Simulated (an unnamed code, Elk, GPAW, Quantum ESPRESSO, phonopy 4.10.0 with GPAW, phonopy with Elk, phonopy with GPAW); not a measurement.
# BiPd (Sobolevskite): modes at Γ in several programs

Wanted: relaxed cell and Γ modes of BiPd (Sobolevskite), from more than one program.

Main program and level: GPAW 26.7.0; DFT LDA, scalar-relativistic, plane waves, GPAW PAW setups (first level).

## Step 1: Set-up

It takes space group P6_3/mmc (No. 194, hexagonal). The conventional cell has a = 4.230 Å, b = 4.230 Å, c = 5.690 Å, α = 90.00°, β = 90.00°, γ = 120.00°. Nearest to Bi lie 6 Pd at 2.83 Å. Pd has 6 Bi at 2.83 Å and 2 Pd at 2.85 Å nearest. Farther neighbours are not listed.

## Step 2: A probe with smearing

A cheap run with smearing and empty bands tells whether the crystal has a gap, which sets the smearing width and the k meshes later on.

This step: DFT LDA, scalar-relativistic, plane waves, PAW; PAW set soft_1 (unnamed code).

Input file input.yaml:

```yaml
crystal:
  lattice:
    - [4.23, 0.0, 0.0]
    - [-2.115, 3.66328746, 0.0]
    - [0.0, 0.0, 5.69]
  atoms:
    - { symbol: Bi, position: [0.33333333, 0.66666667, 0.25] }
    - { symbol: Bi, position: [0.66666667, 0.33333333, 0.75] }
    - { symbol: Pd, position: [0.0, 0.0, 0.0] }
    - { symbol: Pd, position: [0.0, 0.0, 0.5] }
kpoints:
  mp_grid: { grid: [6, 6, 4] }
hamiltonian:
  xc: lda
  pseudopotentials: { kind: paw, paw: { folder: soft_1 }, xc_functional: pbe }
scf:
  occupations: { method: gaussian, width: 0.1 }
output:
  forces: true
  stress: true
  eigenvalues: true
```

On the command line:

```console
> dft run input.yaml --threads 4 --pin off --max-ram 9216MiB --backend cpu --events-out ev --progress --plain --runs-dir out
```

Numbers of over 12 decimals in the logs are rounded to 6 here.

The program printed:

```text
Engine: dft, x86_64-unknown-linux-gnu
Pseudopotentials: kind: paw
Pseudopotential: Bi, paw, valence charge 15, recommended cutoff 420 eV (normal), soft_1/Bi.paw
Pseudopotential: Pd, paw, valence charge 18, recommended cutoff 420 eV (normal), soft_1/Pd.paw
Functional definition: SPW92
  exchange = slater_x
  correlation = pw_c
Crystal: 4 atoms, lattice volume = 88.171 Å³
Basis set: ecut = 420 eV, 1705 PW (Γ)
Bands: 40, of which v1, the nominal top of the filled ones, is band 33 counted from 1 (32 counted from 0)
Symmetry: 24 space group operations
Space group: P63/mmc (ITA 194), of the structure as read, at distance tolerance 4.5e-5 Å
k-points: 21 of 144
Non-local potential: Bi, projectors of the file, l = 0: 2, l = 1: 2, l = 2: 2, l = 3: 1
Non-local potential: Pd, projectors of the file, l = 0: 2, l = 1: 2, l = 2: 2, l = 3: 1
[...]
Σ components = -37866.247651   (vs F -37866.247651, Δ=0.00e0)
--- Forces (eV/Å), atoms counted from 1 ---
  atom   1  Bi     0.00000000    -0.00000000    -0.00000000
  atom   2  Bi    -0.00000000     0.00000000     0.00000000
  atom   3  Pd     0.00000000     0.00000000     0.00000000
  atom   4  Pd     0.00000000     0.00000000     0.00000000
  max |Σ_I F_I| component: 5.78e-19 eV/Å
--- Stress (GPa, compression-positive) ---
       -1.987231       0.000000       0.000000
        0.000000      -1.987231      -0.000000
        0.000000      -0.000000      -3.262506
  P = ⅓ Tr σ = -2.4123 GPa (-24.123 kbar)
--- Band table (eV; the first three rows and the last of 21) ---
  k-point 0: bands = [... 29 lower, 12.6347, 14.7236, 15.5773, 15.5773, 17.6715, 17.7444, 17.8725, 17.8725, ... 3 higher]
  k-point 1: bands = [... 29 lower, 12.3024, 14.0807, 15.6437, 16.1429, 16.1429, 17.6989, 17.6989, 18.4296, ... 3 higher]
  k-point 2: bands = [... 29 lower, 11.8008, 13.8206, 13.8206, 17.0930, 17.0930, 17.0930, 17.0930, 19.9231, ... 3 higher]
  k-point 20: bands = [... 29 lower, 11.8623, 12.5608, 12.5608, 13.1353, 13.1353, 18.7265, 18.7265, 20.9282, ... 3 higher]
[key lines of the parts left out:]
SCF converged after 9 iterations
Free energy (F): -37866.247651 eV
Fermi energy:    14.599064 eV
```

Wall time 0.92 s (4 threads of Intel Xeon 6975P-C (Granite Rapids), shared host); peak memory 0.4 GiB.

Numbers from this step:

```yaml
pressure: -2.412 GPa
volume_per_atom: 22.04 Å³
gap_on_the_k_mesh: 0 eV
```

No gap opens on this mesh, so smearing is kept; the start stands at -2.4 GPa.

## Step 3: Relaxing the cell, Quantum ESPRESSO LDA

A level has its own equilibrium cell, which is sought here; levels that aren't relaxed below take the first one's cell. Plane waves with PseudoDojo NC potentials: the basis doesn't move with the atoms and converges with the cutoff.

This step: DFT LDA, scalar-relativistic, plane waves, PseudoDojo norm-conserving pseudopotentials (Quantum ESPRESSO 7.5).

Input file relax.py:

```python
import os
import numpy as np
from ase.io import read, write
from ase.calculators.espresso import Espresso, EspressoProfile
from ase.constraints import FixSymmetry
from ase.optimize import BFGS
from ase.filters import FrechetCellFilter

def calculator(label):
    return Espresso(profile=EspressoProfile(command='mpirun -n 4 pw.x -nk 4', pseudo_dir=os.path.abspath('pseudo')), directory=label,
                    pseudopotentials={'Bi': 'Bi.upf', 'Pd': 'Pd.upf'}, kpts=(12, 12, 8),
                    input_data=dict(ecutwfc=86.0, ecutrho=344.0, occupations='smearing', smearing='fd', degauss=0.00735, conv_thr=1e-10,
                                    mixing_beta=0.7, electron_maxstep=200, tprnfor=True, tstress=True))

atoms = read('POSCAR')
atoms.set_constraint(FixSymmetry(atoms, symprec=1e-3))
atoms.calc = calculator('relax')
opt = BFGS(FrechetCellFilter(atoms), trajectory='relax.traj')
if not opt.run(fmax=0.002, steps=80):
    raise RuntimeError('relaxation not converged')
print('cell', atoms.cell.cellpar().round(4), 'volume per atom', round(atoms.get_volume() / len(atoms), 4))
```

Input file POSCAR:

```
Bi Pd
 1.0000000000000000
     4.2300000000000004    0.0000000000000000    0.0000000000000000
    -2.1150000000000002    3.6632874599999998    0.0000000000000000
     0.0000000000000000    0.0000000000000000    5.6900000000000004
 Bi  Pd 
   2   2
Direct
  0.3333333300000000  0.6666666700000001  0.2500000000000000
  0.6666666700000001  0.3333333300000000  0.7499999999999999
  0.0000000000000000  0.0000000000000000  0.0000000000000000
  0.0000000000000000  0.0000000000000000  0.5000000000000000
```

On the command line:

```console
> python relax.py
```

The program printed:

```text

```

The run was cut off at its time limit.

The time allotted to this level ran out, so this level gives no phonons.

## Step 4: Forces on displaced atoms, GPAW LDA

At the zone centre all cells move alike, so single atoms of the unit cell are moved, by 0.01 Å along the few directions that symmetry leaves unlike. Plane waves don't move with the atoms and converge with the cutoff; the PAW setups add fixed atomic parts. No relaxation ended before, so this is the starting cell.

This step: DFT LDA, scalar-relativistic, plane waves, GPAW PAW setups (GPAW 26.7.0).

Input file forces.py:

```python
import os
import numpy as np
from ase.io import read, write
from gpaw import GPAW, PW, FermiDirac
from glob import glob
from ase.parallel import parprint, world

def calculator(label):
    return GPAW(mode=PW(500), xc='LDA', kpts={'size': (12, 12, 8), 'gamma': True}, occupations=FermiDirac(0.1),
                convergence={'forces': 1e-4, 'density': 1e-7}, maxiter=200, txt=label + '.txt')

forces = []
for name in sorted(glob('POSCAR-*')):
    atoms = read(name, format='vasp')
    atoms.calc = calculator(name.replace('POSCAR', 'disp'))
    forces.append(atoms.get_forces())
    parprint(name, 'energy', round(atoms.get_potential_energy(), 6), 'eV  largest force', round(float(abs(forces[-1]).max()), 5), 'eV/A', flush=True)
if world.rank == 0:
    np.save('forces.npy', np.array(forces))
```

POSCAR is that of step 3.

Input file displace.py:

```python
import phonopy
from phonopy.interface.calculator import read_crystal_structure, write_supercells_with_displacements

cell, info = read_crystal_structure('POSCAR', interface_mode='vasp')
ph = phonopy.Phonopy(cell, supercell_matrix=[1, 1, 1], primitive_matrix='P')
ph.generate_displacements(distance=0.01)
write_supercells_with_displacements('vasp', ph.supercell, ph.supercells_with_displacements)
ph.save('phonopy_disp.yaml')
print(len(ph.supercells_with_displacements), 'displaced supercells of', len(ph.supercell), 'atoms')
```

On the command line:

```console
> python displace.py
> mpirun -n 4 gpaw python forces.py
```

The program printed:

```text
POSCAR-001 energy -22.581355 eV  largest force 0.03912 eV/A
POSCAR-002 energy -22.581311 eV  largest force 0.05676 eV/A
```

Numbers from this step:

| Quantity | Value |
| --- | --- |
| net force left over, by displaced cell | 0, 0 eV/Å |

The largest force components lie between 0.039 and 0.057 eV/Å.

## Step 5: From forces to phonons, GPAW LDA

Forces over shifts give the constants, symmetry fills in the rest, and the drift of the forces is removed so that the acoustic modes vanish at Γ.

Input file phonons.py:

```python
import numpy as np
import phonopy

ph = phonopy.load('phonopy_disp.yaml', produce_fc=False, is_nac=False)
f = np.load('forces.npy')
ph.forces = f - f.mean(axis=1, keepdims=True)
ph.produce_force_constants()
ph.symmetrize_force_constants()
ph.run_qpoints([[0, 0, 0]])
print('THz', np.round(ph.qpoints.frequencies[0], 3))
ph.set_irreps([0, 0, 0], degeneracy_tolerance=0.05)
ph.show_irreps()
```

On the command line:

```console
> python phonons.py
```

The program printed:

```text
THz [-0.     0.     0.     2.671  2.671  2.691  2.691  2.885  3.022  4.118
  4.118  5.142]

-------------------------------
  Irreducible representations
-------------------------------
q-point: [0. 0. 0.]
Point group: 6/mmm
Point group at q-point: 6/mmm

Original rotation matrices:

     1         2         3         4         5         6
 --------  --------  --------  --------  --------  --------
  1  0  0  -1  0  0   1 -1  0  -1  1  0   0 -1  0   0  1  0
  0  1  0   0 -1  0   1  0  0  -1  0  0   1 -1  0  -1  1  0
  0  0  1   0  0 -1   0  0  1   0  0 -1   0  0  1   0  0 -1

     7         8         9        10        11        12
 --------  --------  --------  --------  --------  --------
 -1  0  0   1  0  0  -1  1  0   1 -1  0   0  1  0   0 -1  0
  0 -1  0   0  1  0  -1  0  0   1  0  0  -1  1  0   1 -1  0
  0  0  1   0  0 -1   0  0  1   0  0 -1   0  0  1   0  0 -1

    13        14        15        16        17        18
 --------  --------  --------  --------  --------  --------
  0 -1  0   0  1  0  -1  0  0   1  0  0  -1  1  0   1 -1  0
 -1  0  0   1  0  0  -1  1  0   1 -1  0   0  1  0   0 -1  0
  0  0 -1   0  0  1   0  0 -1   0  0  1   0  0 -1   0  0  1

    19        20        21        22        23        24
 --------  --------  --------  --------  --------  --------
  0  1  0   0 -1  0   1  0  0  -1  0  0   1 -1  0  -1  1  0
  1  0  0  -1  0  0   1 -1  0  -1  1  0   0 -1  0   0  1  0
  0  0 -1   0  0  1   0  0 -1   0  0  1   0  0 -1   0  0  1

Transformation matrix:

 1.000  0.000  0.000
 0.000  1.000  0.000
 0.000  0.000  1.000

Rotation matrices after transformation matrix:

     E         i        C6        S3        C3        S6
 --------  --------  --------  --------  --------  --------
  1  0  0  -1  0  0   1 -1  0  -1  1  0   0 -1  0   0  1  0
  0  1  0   0 -1  0   1  0  0  -1  0  0   1 -1  0  -1  1  0
  0  0  1   0  0 -1   0  0  1   0  0 -1   0  0  1   0  0 -1

    C2        sgh       C3        S6        C6        S3
 --------  --------  --------  --------  --------  --------
 -1  0  0   1  0  0  -1  1  0   1 -1  0   0  1  0   0 -1  0
  0 -1  0   0  1  0  -1  0  0   1  0  0  -1  1  0   1 -1  0
  0  0  1   0  0 -1   0  0  1   0  0 -1   0  0  1   0  0 -1

   C2''       sgv       C2'       sgd      C2''       sgv
 --------  --------  --------  --------  --------  --------
  0 -1  0   0  1  0  -1  0  0   1  0  0  -1  1  0   1 -1  0
 -1  0  0   1  0  0  -1  1  0   1 -1  0   0  1  0   0 -1  0
  0  0 -1   0  0  1   0  0 -1   0  0  1   0  0 -1   0  0  1

    C2'       sgd      C2''       sgv       C2'       sgd
 --------  --------  --------  --------  --------  --------
  0  1  0   0 -1  0   1  0  0  -1  0  0   1 -1  0  -1  1  0
  1  0  0  -1  0  0   1 -1  0  -1  1  0   0 -1  0   0  1  0
  0  0 -1   0  0  1   0  0 -1   0  0  1   0  0 -1   0  0  1

Character table:

  1 (  -0.000): Not found. Try adjusting tolerance value in IRREPS.
    ( 3,   0.0) ( 3, 180.0) ( 2,   0.0) ( 2, 180.0) ( 0,   0.0) ( 0,   0.0)
    ( 1, 180.0) ( 1,   0.0) ( 0,   0.0) ( 0,   0.0) ( 2,   0.0) ( 2, 180.0)
    ( 1, 180.0) ( 1,   0.0) ( 1, 180.0) ( 1,   0.0) ( 1, 180.0) ( 1,   0.0)
    ( 1, 180.0) ( 1,   0.0) ( 1, 180.0) ( 1,   0.0) ( 1, 180.0) ( 1,   0.0)

  4 (   2.671): Not found. Try adjusting tolerance value in IRREPS.
    ( 4,   0.0) ( 0,   0.0) ( 2, 180.0) ( 0,   0.0) ( 2, 180.0) ( 0,   0.0)
    ( 4,   0.0) ( 0,   0.0) ( 2, 180.0) ( 0,   0.0) ( 2, 180.0) ( 0,   0.0)
    ( 0,   0.0) ( 0,   0.0) ( 0,   0.0) ( 0,   0.0) ( 0,   0.0) ( 0,   0.0)
    ( 0,   0.0) ( 0,   0.0) ( 0,   0.0) ( 0,   0.0) ( 0,   0.0) ( 0,   0.0)

  8 (   2.885): B1g
    ( 1,   0.0) ( 1,   0.0) ( 1, 180.0) ( 1, 180.0) ( 1,   0.0) ( 1,   0.0)
    ( 1, 180.0) ( 1, 180.0) ( 1,   0.0) ( 1,   0.0) ( 1, 180.0) ( 1, 180.0)
    ( 1, 180.0) ( 1, 180.0) ( 1,   0.0) ( 1,   0.0) ( 1, 180.0) ( 1, 180.0)
    ( 1,   0.0) ( 1,   0.0) ( 1, 180.0) ( 1, 180.0) ( 1,   0.0) ( 1,   0.0)

  9 (   3.022): A2u
    ( 1,   0.0) ( 1, 180.0) ( 1,   0.0) ( 1, 180.0) ( 1,   0.0) ( 1, 180.0)
    ( 1,   0.0) ( 1, 180.0) ( 1,   0.0) ( 1, 180.0) ( 1,   0.0) ( 1, 180.0)
    ( 1, 180.0) ( 1,   0.0) ( 1, 180.0) ( 1,   0.0) ( 1, 180.0) ( 1,   0.0)
    ( 1, 180.0) ( 1,   0.0) ( 1, 180.0) ( 1,   0.0) ( 1, 180.0) ( 1,   0.0)

 10 (   4.118): E1u
    ( 2,   0.0) ( 2, 180.0) ( 1,   0.0) ( 1, 180.0) ( 1, 180.0) ( 1,   0.0)
    ( 2, 180.0) ( 2,   0.0) ( 1, 180.0) ( 1,   0.0) ( 1,   0.0) ( 1, 180.0)
    ( 0,   0.0) ( 0,   0.0) ( 0,   0.0) ( 0,   0.0) ( 0,   0.0) ( 0,   0.0)
    ( 0,   0.0) ( 0,   0.0) ( 0,   0.0) ( 0,   0.0) ( 0,   0.0) ( 0,   0.0)

 12 (   5.142): B2u
    ( 1,   0.0) ( 1, 180.0) ( 1, 180.0) ( 1,   0.0) ( 1,   0.0) ( 1, 180.0)
    ( 1, 180.0) ( 1,   0.0) ( 1,   0.0) ( 1, 180.0) ( 1, 180.0) ( 1,   0.0)
    ( 1,   0.0) ( 1, 180.0) ( 1, 180.0) ( 1,   0.0) ( 1,   0.0) ( 1, 180.0)
    ( 1, 180.0) ( 1,   0.0) ( 1,   0.0) ( 1, 180.0) ( 1, 180.0) ( 1,   0.0)
```

Numbers from this step:

```
highest optical zone-centre mode (no LO-TO term) : 171.5 cm⁻¹
lowest optical zone-centre mode                  : 89.09 cm⁻¹
```

No LO-TO term; unit eigenvectors of the mass-weighted matrix. The modes at Γ (shares of kinetic energy by element, %):

| mode | frequency (cm⁻¹) | Bi % | Pd % |
| --- | --- | --- | --- |
| 1 | 0.0 | 66 | 34 |
| 2 | 0.0 | 66 | 34 |
| 3 | 0.0 | 66 | 34 |
| 4 | 89.1 | 100 | 0 |
| 5 | 89.1 | 100 | 0 |
| 6 | 89.8 | 0 | 100 |
| 7 | 89.8 | 0 | 100 |
| 8 | 96.2 | 100 | 0 |
| 9 | 100.8 | 34 | 66 |
| 10 | 137.3 | 34 | 66 |
| 11 | 137.3 | 34 | 66 |
| 12 | 171.5 | 0 | 100 |

Displacements in mode 4 (89.1 cm⁻¹), the largest set to 1:
```
Bi1  0.01 -1.00  0.00
Bi2 -0.01  1.00  0.00
Pd3  0.00  0.00  0.00
Pd4  0.00  0.00  0.00
```

Displacements in mode 12 (171.5 cm⁻¹), the largest set to 1:
```
Bi1  0.00  0.00  0.00
Bi2  0.00  0.00  0.00
Pd3  0.00  0.00  1.00
Pd4  0.00  0.00 -1.00
```

The lowest optical mode at Γ lies at 89 cm⁻¹.

## Step 6: Forces on displaced atoms, Elk LDA

An all-electron basis needs no pseudopotential; its forces carry a basis error. Each shift is made both ways, which removes forces left at rest. No relaxation ended before, so this is the starting cell.

This step: DFT LDA, all-electron LAPW, scalar-relativistic valence (Elk 11.2.3 (patched)).

Input file forces.py:

```python
import os
import numpy as np
from ase.io import read, write
from ase.calculators.elk import ELK, ElkProfile
from glob import glob

def calculator(label):
    return ELK(profile=ElkProfile(command='elk', sppath=os.path.abspath('species') + '/'), directory=label, tasks=[0], xctype=3, ngridk=np.array((12, 12, 8)),
               rgkmax=7.0, gmaxvr=14.0, lmaxo=8, lmaxapw=10, stype=3, swidth=0.00367, epspot=1e-8, epsengy=1e-6, maxscl=200, mixtype=3, nempty=6)

forces = []
for name in sorted(glob('POSCAR-*')):
    atoms = read(name, format='vasp')
    atoms.calc = calculator(name.replace('POSCAR', 'disp'))
    forces.append(atoms.get_forces())
    print(name, 'energy', round(atoms.get_potential_energy(), 6), 'eV  largest force', round(float(abs(forces[-1]).max()), 5), 'eV/A', flush=True)
np.save('forces.npy', np.array(forces))
```

POSCAR is that of step 4.

Changes to displace.py since step 4:

```diff
@@ -5,3 +5,3 @@
 ph = phonopy.Phonopy(cell, supercell_matrix=[1, 1, 1], primitive_matrix='P')
-ph.generate_displacements(distance=0.01)
+ph.generate_displacements(distance=0.03, is_plusminus=True)
 write_supercells_with_displacements('vasp', ph.supercell, ph.supercells_with_displacements)
```

On the command line:

```console
> python displace.py
> OMP_NUM_THREADS=4 python forces.py
```

The program printed:

```text
POSCAR-001 energy -1448319.958073 eV  largest force 0.12456 eV/A
POSCAR-002 energy -1448319.958072 eV  largest force 0.12564 eV/A
POSCAR-003 energy -1448319.957722 eV  largest force 0.17368 eV/A
POSCAR-004 energy -1448319.957682 eV  largest force 0.17662 eV/A
```

Worked out from the results:

```
net force left over, by displaced cell : 0, 0, 0, 0 eV/Å
```

The largest force components lie between 0.12 and 0.18 eV/Å.

[end of part 1 of 2]

[Host names and launcher messages were left out of these logs when they were recorded.]

[Logs are printed without paths, hosts, clocks, repeated set-up lines and the standing remarks that a program may print on its own settings, such as how far it seeks lower states.]

[Hosts, paths, dates, database ids (printed as entryN), source tags and the programs' standing remarks are cut or masked in the printed files.]
